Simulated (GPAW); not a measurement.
All by GPAW, PBE, RPA, without spin-orbit coupling, without spin polarisation; meshes and broadenings differ.

Question: Order these by electronic dielectric constant ε∞ (mean of the axes), highest first.
A. MoS2 (P6_3/mmc), 17.9 Å³ an atom
B. BaS (Fm-3m), 32.6 Å³ an atom
C. KF (Fm-3m), 19.1 Å³ an atom
D. K2S (Fm-3m), 33.6 Å³ an atom

Answer: A (11.05), B (4.49), D (2.83), C (1.89).

For reference: K2S, ε∞ = 2.83 along the first axis, strongest peak along the first axis at 5.60 eV; BaS, ε∞ = 4.49 along the first axis, strongest peak along the first axis at 6.83 eV; MoS2, ε∞ = 13.63 along the first axis, strongest peak along the first axis at 3.00 eV; KF, ε∞ = 1.89 along the first axis, strongest peak along the first axis at 10.47 eV.

Wall times in the study that this comes from, which may hold more runs than are used here (GPAW, PBE), on shared hosts:

| run | formula | atoms | k-mesh | cutoff | local-field cutoff | hardware | runs | wall time |
| --- | --- | --- | --- | --- | --- | --- | --- | --- |
| SCF | K2S | 3 | 5×5×5 | 500 eV | – | 1 thread of Arm Neoverse V1 | 7 | 8.6 to 10 s each |
| states at fixed density | K2S | 3 | 7×7×7 | 500 eV | – | 1 thread of Arm Neoverse V1 | 7 | 76 s to 1.7 min each |
| dielectric function | K2S | 3 | 7×7×7 | 500 eV | 50 eV | 1 thread of Arm Neoverse V1 | 1 | 16 s |
| dielectric function | BaS | 2 | 9×9×9 | 500 eV | 50 eV | 1 thread of Arm Neoverse N1 | 1 | 16 s |
| SCF | BaS | 2 | 6×6×6 | 500 eV | – | 1 thread of Arm Neoverse N1 | 5 | 14 to 15 s each |
| states at fixed density | BaS | 2 | 9×9×9 | 500 eV | – | 1 thread of Arm Neoverse N1 | 5 | 3.6 to 3.8 min each |
| SCF | MoS2 | 6 | 9×9×2 | 550 eV | – | 1 thread of Arm Neoverse V1 | 1 | 61 s |
| states at fixed density | MoS2 | 6 | 12×12×3 | 550 eV | – | 1 thread of Arm Neoverse V1 | 1 | 9.7 min |
| dielectric function | MoS2 | 6 | 12×12×3 | 550 eV | 70 eV | 1 thread of Arm Neoverse V1 | 1 | 94 s |
| SCF | KF | 2 | 7×7×7 | 500 eV | – | 1 thread of Arm Neoverse V2 | 1 | 3.7 s |
| states at fixed density | KF | 2 | 11×11×11 | 500 eV | – | 1 thread of Arm Neoverse V2 | 1 | 24 s |
| dielectric function | KF | 2 | 11×11×11 | 500 eV | 60 eV | 1 thread of Arm Neoverse V2 | 1 | 5.5 s |
| SCF | BaS | 2 | 6×6×6 | 500 eV | – | 1 thread of Arm Neoverse V1 | 1 | 6.3 s |
| states at fixed density | BaS | 2 | 9×9×9 | 500 eV | – | 1 thread of Arm Neoverse V1 | 1 | 68 s |

Each time is that of one step. Some steps read the files of earlier runs, which need not all be listed here.
